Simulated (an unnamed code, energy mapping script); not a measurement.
# NbSeS monolayer: J from the energies of magnetic orders, part 2 of 2

How strongly do the moments of NbSeS monolayer couple under LDA+U (0.49 eV)? The plan is to run several orders and fit a Heisenberg model.

LDA with U = 0.49 eV on Nb d, ortho-atomic projectors; plane waves, U on orthogonalised atomic orbitals unless named otherwise, collinear spin, no spin–orbit coupling.

So far. Step 4 (Parallel start in cell A (6 atoms)): The run ends non-magnetic, not as typed: a moment turned or collapsed in the SCF or in the program's search for a lower state.

**5. Order 2: parallel, cell B of 9 atoms**

The parallel order again, as the reference for this cell.

Input file input.yaml:

```yaml
crystal:
  lattice:
    - [-5.0e-07, 5.951598253, 0.0]
    - [-5.154236031, 8.927396946, 0.0]
    - [0.0, 0.0, 18.228785]
  atoms:
    - { symbol: Nb, position: [0.0, 0.0, 0.505791], spin: 1.0 }
    - { symbol: Nb, position: [0.0, 0.333333333, 0.505791], spin: 1.0 }
    - { symbol: Nb, position: [0.0, 0.666666667, 0.505791], spin: 1.0 }
    - { symbol: Se, position: [0.333333333, 0.0, 0.411437] }
    - { symbol: Se, position: [0.333333333, 0.333333334, 0.411437] }
    - { symbol: Se, position: [0.333333333, 0.666666667, 0.411437] }
    - { symbol: S, position: [0.333333333, 0.0, 0.588563] }
    - { symbol: S, position: [0.333333333, 0.333333334, 0.588563] }
    - { symbol: S, position: [0.333333333, 0.666666667, 0.588563] }
magnetization:
  spin_polarized: true
kpoints:
  mp_grid: { grid: [13, 13, 1] }
hamiltonian:
  xc: lda
  hubbard:
    sites:
      - { species: Nb, l: d, u_eff: 0.49 }
      - { site: 0, l: d, u_eff: 0.49, starting_ns: [{ spin: up, occupation_matrix: nb1_major }, { spin: down, occupation_matrix: nb1_minor }] }
      - { site: 1, l: d, u_eff: 0.49, starting_ns: [{ spin: up, occupation_matrix: nb1_major }, { spin: down, occupation_matrix: nb1_minor }] }
      - { site: 2, l: d, u_eff: 0.49, starting_ns: [{ spin: up, occupation_matrix: nb1_major }, { spin: down, occupation_matrix: nb1_minor }] }
    projectors: ortho-atomic
    occupation_matrices:
      nb1_major:
        matrix:
          - [0.385, 0.0, 0.0, 0.0, 0.0]
          - [0.0, 0.428, 0.0, 0.0, -0.004]
          - [0.0, 0.0, 0.428, -0.004, 0.0]
          - [0.0, 0.0, -0.004, 0.403, 0.0]
          - [0.0, -0.004, 0.0, 0.0, 0.403]
      nb1_minor:
        matrix:
          - [0.385, 0.0, 0.0, 0.0, 0.0]
          - [0.0, 0.428, 0.0, 0.0, -0.004]
          - [0.0, 0.0, 0.428, -0.004, 0.0]
          - [0.0, 0.0, -0.004, 0.403, 0.0]
          - [0.0, -0.004, 0.0, 0.0, 0.403]
scf:
  occupations: { method: fermi_dirac, width: 0.05 }
output:
  eigenvalues: true
```

Run with:

```
$ dft run input.yaml --threads 4 --pin off --max-ram 8192MiB --backend cpu --events-out ev --progress --plain --runs-dir out
```

Numbers of over 12 decimals in the logs are rounded to 6 here.

What it wrote:

```text
[...]
Crystal: 9 atoms, lattice volume = 559.185 Å³
Basis set: ecut = 420 eV, 10813 PW (Γ)
Bands: 65, of which v1, the nominal top of the filled ones, is band 53 counted from 1 (52 counted from 0)
Symmetry: 18 space group operations
[...]
k-points: 21 of 169 (time reversal used)
[...]
Starting moments: Σ|m| = 3 μB on 3 of 9 sites
[...]
SCF iter   1: F=—  HF=-32097.563216 eV  |F-HF|=—  |Δ(HF+E_count)|=         —  Δρ=3.12e-2 (↑3.12e-2 ↓1.72e-2)  dr2=1.99e1  dr2_m=7.42e-1  M=1.189 μB ∫|m|=1.326 μB  β_m=0.30  ethr=3.10e-3  ⟨swp⟩=10.5  Hψ=12236  notcnv=0
[...]
SCF iter  22: F=-32092.724692 eV  HF=-32092.724692 eV  |F-HF|=1.06e-10  |Δ(HF+E_count)|=  6.33e-10  Δρ=1.40e-7 (↑1.40e-7 ↓1.18e-7)  dr2=7.07e-11  dr2_m=5.86e-11  M=-0.000 μB ∫|m|=0.000 μB  ethr=2.32e-12  ⟨swp⟩=1.0  Hψ=6822  notcnv=0
[...]
SCF 1 converged in 22 iterations: F = -32092.724692 eV  dr2 = 7.07e-11
[...]
SCF converged after 22 iterations
Magnetization: -0.0000 μB (52.5000 up, 52.5000 down)
Absolute magnetization: 0.0000 μB (∫|ρ↑−ρ↓|, with the PAW one-centre terms)
[...]
Per-site moments (μB) at R_I (Å): [(-7.551437559924019e-6, 1.028135), (-7.551437559924015e-6, 1.028135), (-7.551437559924015e-6, 1.028135), (1.0586686525644234e-7, 1.083076), (1.0586686525644234e-7, 1.083076), (1.0586686525644242e-7, 1.083076), (4.220378062971174e-7, 1.028135), (4.220378062971174e-7, 1.028135), (4.220378062971175e-7, 1.028135)]
Free energy (F): -32092.724692 eV
[...]
Internal energy: -32092.651002 eV  (E = F + TS)
E sigma→0 (E₀):  -32092.687847 eV
Entropy (-TS):   -0.073690 eV (-8.188 meV/atom)
Fermi energy:    -0.746770 eV
[...]
--- Specified on-site occupations, and those of the state reported ---
  electrons in the specified blocks: 12.2820 specified, 12.2795 found
[...]
--- Band table (eV; the first three rows and the last of 42) ---
  k-point 0 ↑: bands = [... 49 lower, -1.6819, -1.6819, -0.2698, -0.2698, 0.1004, 1.1258, 1.1258, 2.1321, ... 8 higher]
  k-point 1 ↑: bands = [... 49 lower, -1.7182, -1.6406, -0.3358, -0.3262, 0.0772, 1.2055, 1.2132, 2.0836, ... 8 higher]
  k-point 2 ↑: bands = [... 49 lower, -1.8311, -1.5635, -0.4957, -0.4410, 0.0007, 1.3846, 1.4235, 1.9491, ... 8 higher]
  k-point 20 ↓: bands = [... 49 lower, -1.8243, -1.8243, -1.0234, -1.0234, -0.9724, 1.7756, 1.7756, 1.7956, ... 8 higher]
Occupation matrices written to <dir>
```

The job ended after 2.3 min (4 threads of Arm Neoverse N1, shared host; peak memory 2 GiB).

No atom keeps a moment above 0.05 μB.

The run ends non-magnetic, not as typed: a moment turned or collapsed in the SCF or in the program's search for a lower state.

**6. Run 3 (parallel; cell C, 9 atoms)**

A new cell needs its own zero of energy.

This run holds the same structure in another cell (a 5.952 → 3.436 Å, γ 30.0 → 120.0°).

input.yaml, the sections that differ from step 5:

```yaml
crystal:
  lattice:
    - [3.436156854, 2.89e-07, 0.0]
    - [-5.154236031, 8.927396946, 0.0]
    - [0.0, 0.0, 18.228785]
  atoms:
    - { symbol: Nb, position: [0.0, 0.0, 0.505791], spin: 1.0 }
    - { symbol: Nb, position: [0.0, 0.333333333, 0.505791], spin: 1.0 }
    - { symbol: Nb, position: [0.0, 0.666666667, 0.505791], spin: 1.0 }
    - { symbol: Se, position: [0.333333333, 0.222222222, 0.411437] }
    - { symbol: Se, position: [0.333333333, 0.555555556, 0.411437] }
    - { symbol: Se, position: [0.333333333, 0.888888889, 0.411437] }
    - { symbol: S, position: [0.333333333, 0.222222222, 0.588563] }
    - { symbol: S, position: [0.333333333, 0.555555556, 0.588563] }
    - { symbol: S, position: [0.333333333, 0.888888889, 0.588563] }
kpoints:
  mp_grid: { grid: [15, 5, 1] }
# magnetization, hamiltonian, scf, output: as in step 5
```

What it wrote:

```text
[...]
Crystal: 9 atoms, lattice volume = 559.185 Å³
Basis set: ecut = 420 eV, 10857 PW (Γ)
Bands: 65, of which v1, the nominal top of the filled ones, is band 53 counted from 1 (52 counted from 0)
Symmetry: 6 space group operations
[...]
k-points: 24 of 75 (time reversal used)
[...]
Starting moments: Σ|m| = 3 μB on 3 of 9 sites
[...]
k-point 1 ↑: bands = [... 49 lower, -1.6902, -1.6095, -1.0053, -0.8245, 0.0462, 1.7555, 1.8066, 1.8388, ... 8 higher]
  k-point 2 ↑: bands = [... 49 lower, -1.6155, -1.5688, -0.9004, -0.4753, -0.1441, 1.6907, 1.7985, 1.8469, ... 8 higher]
  k-point 23 ↓: bands = [... 49 lower, -1.9000, -1.9000, -0.8562, -0.8562, -0.6036, 1.5619, 1.8338, 1.8338, ... 8 higher]
Occupation matrices written to <dir>
[key lines of the parts left out:]
SCF converged after 23 iterations
Magnetization: 0.0000 μB (52.5000 up, 52.5000 down)
Free energy (F): -32092.725060 eV
Fermi energy:    -0.746859 eV
```

Run time: 3 min. Hardware: 4 threads; peak memory 2 GiB.

The run ends non-magnetic, not as typed: a moment turned or collapsed in the SCF or in the program's search for a lower state.

**7. Run 4 (parallel; cell D, 12 atoms)**

The parallel order again, as the reference for this cell.

Input file input.yaml:

```yaml
crystal:
  lattice:
    - [-5.0e-07, 5.951598253, 0.0]
    - [-6.872314708, 11.903195928, 0.0]
    - [0.0, 0.0, 18.228785]
  atoms:
    - { symbol: Nb, position: [0.0, 0.0, 0.505791], spin: 1.0 }
    - { symbol: Nb, position: [0.0, 0.25, 0.505791], spin: 1.0 }
    - { symbol: Nb, position: [0.0, 0.5, 0.505791], spin: 1.0 }
    - { symbol: Nb, position: [0.0, 0.75, 0.505791], spin: 1.0 }
    - { symbol: Se, position: [0.333333333, 0.0, 0.411437] }
    - { symbol: Se, position: [0.333333333, 0.25, 0.411437] }
    - { symbol: Se, position: [0.333333333, 0.5, 0.411437] }
    - { symbol: Se, position: [0.333333333, 0.75, 0.411437] }
    - { symbol: S, position: [0.333333333, 0.0, 0.588563] }
    - { symbol: S, position: [0.333333333, 0.25, 0.588563] }
    - { symbol: S, position: [0.333333333, 0.5, 0.588563] }
    - { symbol: S, position: [0.333333333, 0.75, 0.588563] }
magnetization:
  spin_polarized: true
kpoints:
  mp_grid: { grid: [14, 7, 1] }
hamiltonian:
  xc: lda
  hubbard:
    sites:
      - { species: Nb, l: d, u_eff: 0.49 }
      - { site: 0, l: d, u_eff: 0.49, starting_ns: [{ spin: up, occupation_matrix: nb1_major }, { spin: down, occupation_matrix: nb1_minor }] }
      - { site: 1, l: d, u_eff: 0.49, starting_ns: [{ spin: up, occupation_matrix: nb1_major }, { spin: down, occupation_matrix: nb1_minor }] }
      - { site: 2, l: d, u_eff: 0.49, starting_ns: [{ spin: up, occupation_matrix: nb1_major }, { spin: down, occupation_matrix: nb1_minor }] }
      - { site: 3, l: d, u_eff: 0.49, starting_ns: [{ spin: up, occupation_matrix: nb1_major }, { spin: down, occupation_matrix: nb1_minor }] }
    projectors: ortho-atomic
    occupation_matrices:
      nb1_major:
        matrix:
          - [0.385, 0.0, 0.0, 0.0, 0.0]
          - [0.0, 0.428, 0.0, 0.0, -0.004]
          - [0.0, 0.0, 0.428, -0.004, 0.0]
          - [0.0, 0.0, -0.004, 0.403, 0.0]
          - [0.0, -0.004, 0.0, 0.0, 0.403]
      nb1_minor:
        matrix:
          - [0.385, 0.0, 0.0, 0.0, 0.0]
          - [0.0, 0.428, 0.0, 0.0, -0.004]
          - [0.0, 0.0, 0.428, -0.004, 0.0]
          - [0.0, 0.0, -0.004, 0.403, 0.0]
          - [0.0, -0.004, 0.0, 0.0, 0.403]
scf:
  occupations: { method: fermi_dirac, width: 0.05 }
output:
  eigenvalues: true
```

What it wrote:

```text
[...]
Crystal: 12 atoms, lattice volume = 745.580 Å³
Basis set: ecut = 420 eV, 14497 PW (Γ)
Bands: 87, of which v1, the nominal top of the filled ones, is band 70 counted from 1 (69 counted from 0)
Symmetry: 8 space group operations
[...]
k-points: 32 of 98 (time reversal used)
[...]
Starting moments: Σ|m| = 4 μB on 4 of 12 sites
[...]
k-point 1 ↑: bands = [... 66 lower, -1.7534, -1.6112, -0.8633, -0.7734, -0.4705, 0.0542, 1.3900, 1.7022, ... 13 higher]
  k-point 2 ↑: bands = [... 66 lower, -1.6214, -1.5100, -0.8628, -0.6286, -0.2847, -0.1049, 1.1452, 1.5543, ... 13 higher]
  k-point 31 ↓: bands = [... 66 lower, -1.6533, -1.6533, -0.9245, -0.9245, -0.8739, -0.8739, 1.5743, 1.5743, ... 13 higher]
Occupation matrices written to <dir>
[key lines of the parts left out:]
SCF converged after 22 iterations
Magnetization: -0.0000 μB (70.0000 up, 70.0000 down)
Free energy (F): -42790.298970 eV
Fermi energy:    -0.746871 eV
```

Run time: 6.9 min. Hardware: 4 threads; peak memory 4 GiB; 27 min of CPU time.

The run ends non-magnetic, not as typed: a moment turned or collapsed in the SCF or in the program's search for a lower state.

**8. Mapping onto a Heisenberg model**

Each energy difference is a sum of couplings weighted by the pairs that the order reverses. A few near shells are fitted to the differences by least squares. Energies are those extrapolated to zero occupation width, not the free energies F.

Energies from the parallel order of the same cell:

| order | atoms | energy (meV a magnetic atom) | moments (μB) | moments kept as typed |
| --- | --- | --- | --- | --- |
| parallel in cell A (typed; ended non-magnetic) | 6 | - | 0.00 | no |
| parallel in cell B (typed; ended non-magnetic) | 9 | - | 0.00 | no |
| parallel in cell C (typed; ended non-magnetic) | 9 | - | 0.00 | no |
| parallel in cell D (typed; ended non-magnetic) | 12 | - | 0.00 | no |

No pair of orders in one cell converged with its signs kept, so no coupling can be fitted.

**9. Results**

* couplings: not obtained

Only parallel starts were run, since none kept its moments as typed; they end non-magnetic.

[Logs and program files are shortened in this print: banners, set-up blocks, solver, clock and traceback lines can be left out without a mark of their own.]

[Logs are printed without paths, hosts, clocks, repeated set-up lines and the standing remarks that a program may print on its own settings, such as how far it seeks lower states.]

[Hosts, paths, dates, database ids (printed as entryN), source tags and the programs' standing remarks are cut or masked in the printed files.]

[Where a cell is said to come from a database of computed structures, the database is the Materials Project.]
